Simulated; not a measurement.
# In-plane ionic dielectric constant of Ca₂AsI from its polar modes, with formal and with Born charges

The static dielectric constant of a semiconductor sets how strongly its lattice screens a charged defect or a dopant. For Ca₂AsI in its R-3m structure, where layers of calcium separate layers of arsenic and iodine, I want the part that comes from moving ions, for a field normal to the c axis. I can write the ions' charges down from their valences, or take the Born effective charges of a full calculation. Working the sum by hand both ways shows what the simple charges cost, and checks the program's total.

## From a shifted ion to a dielectric constant

An atom $\kappa$ shifted by $x_\kappa$ along the field makes a dipole $Z_\kappa e x_\kappa$. I keep only this linear term, since the static response is defined for a weak field. In a normal mode of amplitude $Q$ the shifts are $x_\kappa=e_\kappa Q/\sqrt{M_\kappa}$, where $e_\kappa$, with its subscript, is an eigenvector component and plain $e$ is the elementary charge. The cell's dipole is then $epQ$, with the mode charge

$$p=\sum_\kappa \frac{Z_\kappa e_\kappa}{\sqrt{M_\kappa}} .$$

For harmonic forces the mode obeys $\ddot Q=-\omega^2Q+epE$. Here $E$ is the macroscopic field, so $\omega$ must be the transverse frequency, which contains no restoring force from such a field. At rest $Q=epE/\omega^2$. Dividing the dipole by the cell volume and by $\varepsilon_0E$, and summing over modes, gives

$$\Delta\varepsilon=\frac{e^2}{\varepsilon_0\Omega}\sum_j\frac{p_j^2}{\omega_j^2}.$$

Two modes are enough. Four atoms allow four patterns of motion along one axis. In one of them the two equivalent Ca atoms move oppositely and make no dipole; another is the rigid translation. The remaining two are polar.

I hold the cell's shape fixed. This costs nothing to first order, because the crystal has an inversion centre and a field therefore causes no linear strain. I also leave out thermal and zero-point motion.

The choice of $Z_\kappa$ remains. Point ions that move rigidly carry their static charge, here the formal one. The Born charge also counts charge that flows along a bond as it stretches, and the deformation of the electron clouds.

## Inputs

| quantity | symbol | value | unit | origin |
| --- | --- | --- | --- | --- |
| volume of the primitive cell | $\Omega$ | 113.63 | Å³ | computed [1] |
| electronic dielectric constant along this axis | $\varepsilon_\infty$ | 7.063 | – | computed [1] |
| transverse frequency of polar mode 1 | $\omega_1$ | 69.44 | cm⁻¹ | computed [1] |
| transverse frequency of polar mode 2 | $\omega_2$ | 199.7 | cm⁻¹ | computed [1] |

[1] Computed: unnamed code, DFT LDA, scalar-relativistic, plane waves, PAW.

Constants: $e$ = 1.6022×10⁻¹⁹ C; $u$ = 1.6605×10⁻²⁷ kg; $e^2/4\pi\varepsilon_0$ = 14.4 eV Å; $c$ = 2.9979×10⁸ m/s.

Atoms of the cell: mass (tabulated), formal charge (formal valence), Born charge along the axis, and the component along the axis of each mode's unit eigenvector of the mass-weighted matrix (computed: unnamed code, DFT LDA, scalar-relativistic, plane waves, PAW):

| atom | mass (u) | formal charge | Born charge | e, mode 1 | e, mode 2 |
| --- | --- | --- | --- | --- | --- |
| Ca | 40.08 | 2 | 2.356 | 0.319 | 0.506 |
| Ca | 40.08 | 2 | 2.356 | 0.319 | 0.506 |
| As | 74.92 | −3 | −3.350 | 0.497 | −0.698 |
| I | 126.9 | −1 | −1.362 | −0.741 | −0.032 |

The starting structure for one or more of the runs came from the Crystallography Open Database; the geometry was then relaxed in the LDA.

The runs behind the computed values (settings):

| task | program | k mesh | cutoff | occupations | volume an atom (Å³) | gap on the mesh (eV) |
| --- | --- | --- | --- | --- | --- | --- |
| phonons by linear response | unnamed code | 9×9×9 | 420 eV | fixed | 28.408 | 1.25 |

Both sets of charges must sum to zero, or a rigid translation would make a dipole. The formal ones do, and so do the Born charges: $2\times2.356-3.350-1.362=0$.

## The conversion factor

With frequencies as wavenumbers, volume in Å³ and $p$ in $e/\sqrt{\mathrm u}$, the constants collect into

$$K=\frac{e^2}{\varepsilon_0\,\mathrm u\,\text{Å}^3(2\pi c)^2}.$$

I write $e^2/\varepsilon_0$ as $4\pi\times14.4$ eV Å, turn eV into joules, and take $c$ in cm/s. One Å of the numerator cancels against Å³, which leaves $10^{-20}$ m² below:

$$K=\frac{4\pi\times14.4\times1.6022\times10^{-19}}{1.6605\times10^{-27}\times10^{-20}\times(2\pi\times2.9979\times10^{10})^2}=4.9210\times10^{7}\ \mathrm{cm^{-2}\,Å^3\,u}/e^2 .$$

Hence $K/\Omega=4.9210\times10^{7}/113.63=4.331\times10^{5}$ cm⁻² u/$e^2$.

## Formal charges

The two Ca atoms enter equally, so I take them together:

$$p_1^{\rm f}=\frac{2\times2\times0.319}{\sqrt{40.08}}-\frac{3\times0.497}{\sqrt{74.92}}+\frac{1\times0.741}{\sqrt{126.9}}=0.0951\ e/\sqrt{\mathrm u},$$

$$p_2^{\rm f}=\frac{2\times2\times0.506}{\sqrt{40.08}}+\frac{3\times0.698}{\sqrt{74.92}}+\frac{1\times0.032}{\sqrt{126.9}}=0.564\ e/\sqrt{\mathrm u}.$$

In mode 1 calcium and arsenic move the same way and their dipoles largely cancel. In mode 2 they move oppositely and their dipoles add. The ionic part is

$$\Delta\varepsilon^{\rm f}=4.331\times10^{5}\left(\frac{0.0951^2}{69.44^2}+\frac{0.564^2}{199.7^2}\right)$$

$$=4.331\times10^{5}\,(1.876\times10^{-6}+7.976\times10^{-6})=4.27 .$$

## Born charges

Only the charges change:

$$p_1^{\rm b}=\frac{2\times2.356\times0.319}{\sqrt{40.08}}-\frac{3.350\times0.497}{\sqrt{74.92}}+\frac{1.362\times0.741}{\sqrt{126.9}}=0.135\ e/\sqrt{\mathrm u},$$

$$p_2^{\rm b}=\frac{2\times2.356\times0.506}{\sqrt{40.08}}+\frac{3.350\times0.698}{\sqrt{74.92}}+\frac{1.362\times0.032}{\sqrt{126.9}}=0.651\ e/\sqrt{\mathrm u},$$

$$\Delta\varepsilon^{\rm b}=4.331\times10^{5}\left(\frac{0.135^2}{69.44^2}+\frac{0.651^2}{199.7^2}\right)$$

$$=4.331\times10^{5}\,(3.780\times10^{-6}+1.063\times10^{-5})=6.24 .$$

Adding the electronic part gives the static constant along this axis, for the lattice as relaxed in the LDA:

$$\varepsilon_s=\varepsilon_\infty+\Delta\varepsilon^{\rm b}=7.063+6.24=13.3 .$$

| step | symbol | value | unit |
| --- | --- | --- | --- |
| factor from p²/Ω to squared wavenumber | $K$ | 4.9210×10⁷ | cm⁻² Å³ u/e² |
| charge of mode 1 with formal charges | $p_1^{\rm f}$ | 0.0951 | e/√u |
| charge of mode 2 with formal charges | $p_2^{\rm f}$ | 0.564 | e/√u |
| ionic part of the dielectric constant with formal charges | $\Delta\varepsilon^{\rm f}$ | 4.27 | – |
| charge of mode 1 with Born charges | $p_1^{\rm b}$ | 0.135 | e/√u |
| charge of mode 2 with Born charges | $p_2^{\rm b}$ | 0.651 | e/√u |
| ionic part of the dielectric constant with Born charges | $\Delta\varepsilon^{\rm b}$ | 6.24 | – |
| static dielectric constant with Born charges | $\varepsilon_s$ | 13.3 | – |

| quantity | this estimate | held against | unit | estimate less reference |
| --- | --- | --- | --- | --- |
| ionic part with formal charges, against the relaxed-ion response of the full calculation | 4.27 | 6.23 (a) | – | −1.96 (−31 %) |
| ionic part with Born charges, against the same | 6.24 | 6.23 (a) | – | +0.010 (+0.2 %) |

(a) Full calculation, as in [1].

## What the two lines test

The reference is the relaxed-ion response of the same LDA calculation, not a measurement. The Born-charge line agrees within rounding, as it must, because the program sums the same expression. It confirms my arithmetic and units, and nothing about the crystal.

The formal-charge line does carry information. It uses the same frequencies and eigenvectors as the reference, so its shortfall of 31 % is due to the charges alone. It is not what a full point-ion model would predict, since such a model would also have to supply its own forces.

For the static constant itself, the LDA's errors matter, and I cannot put a size on them here. The LDA commonly makes $\varepsilon_\infty$ too large. It also tends to make the lattice too small and the modes then too stiff, which lowers the ionic part; because the frequencies enter squared, a small relative error in them counts about double. The relaxation that fixed this lattice is left out of the runs listed above, so the table does not show how far the cell moved from its starting structure. The two errors pull the total in opposite directions, but nothing here shows that they cancel. I therefore give 13.3 no error bar: it is the LDA's value at the LDA's own volume, and the crystal at its measured volume could differ appreciably. A given error in wavenumbers weighs most on the soft mode.

## What the miss says about Ca₂AsI

The shortfall is not spread evenly. Going from formal to Born charges doubles the contribution of mode 1, but raises that of mode 2 by only a third.

The eigenvectors show why. In mode 1 calcium and arsenic shift by nearly equal amounts, so a Ca₂As unit slides almost rigidly against iodine. If it were exactly rigid, neutrality would reduce the mode charge to $Z_{\rm I}$ times the relative shift. Mode 1 therefore mainly measures the charge of iodine, whose Born value exceeds the formal one by 36 %, the largest relative excess in the cell. Mode 2 is calcium against arsenic with iodine nearly still, and those two exceed their formal charges by only 18 % and 12 %.

These excesses rule out rigid ions with the formal charges, but they do not say what replaces them. Charge flowing along partly covalent bonds would enlarge the Born charges, and so could deformation of the large As and I clouds; the totals used here cannot separate the two.

The softer mode is also not the main source of the response. Its low frequency favours it by a factor of about eight, but the square of its charge is some 23 times smaller, and it supplies only about a quarter of the ionic part. At the relaxed LDA lattice, then, most of the in-plane ionic screening in Ca₂AsI comes from calcium moving against arsenic; at another volume both frequencies would change, and the shares could change with them. Formal charges describe that motion fairly well; in proportion, they fail worst for the sliding of iodine.

Measured cost of this study's runs, whether or not they are used above (LDA, Ca2AsI, 4 atoms, k-mesh 9×9×9, cutoff 420 eV), all on 2 threads of Intel Xeon Platinum 8375C at 2.90GHz (Ice Lake), shared host:

| run | runs | wall time |
| --- | --- | --- |
| cell relaxation | 3 | 12 to 45 s each |
| DFPT phonons | 1 | 7.5 min |
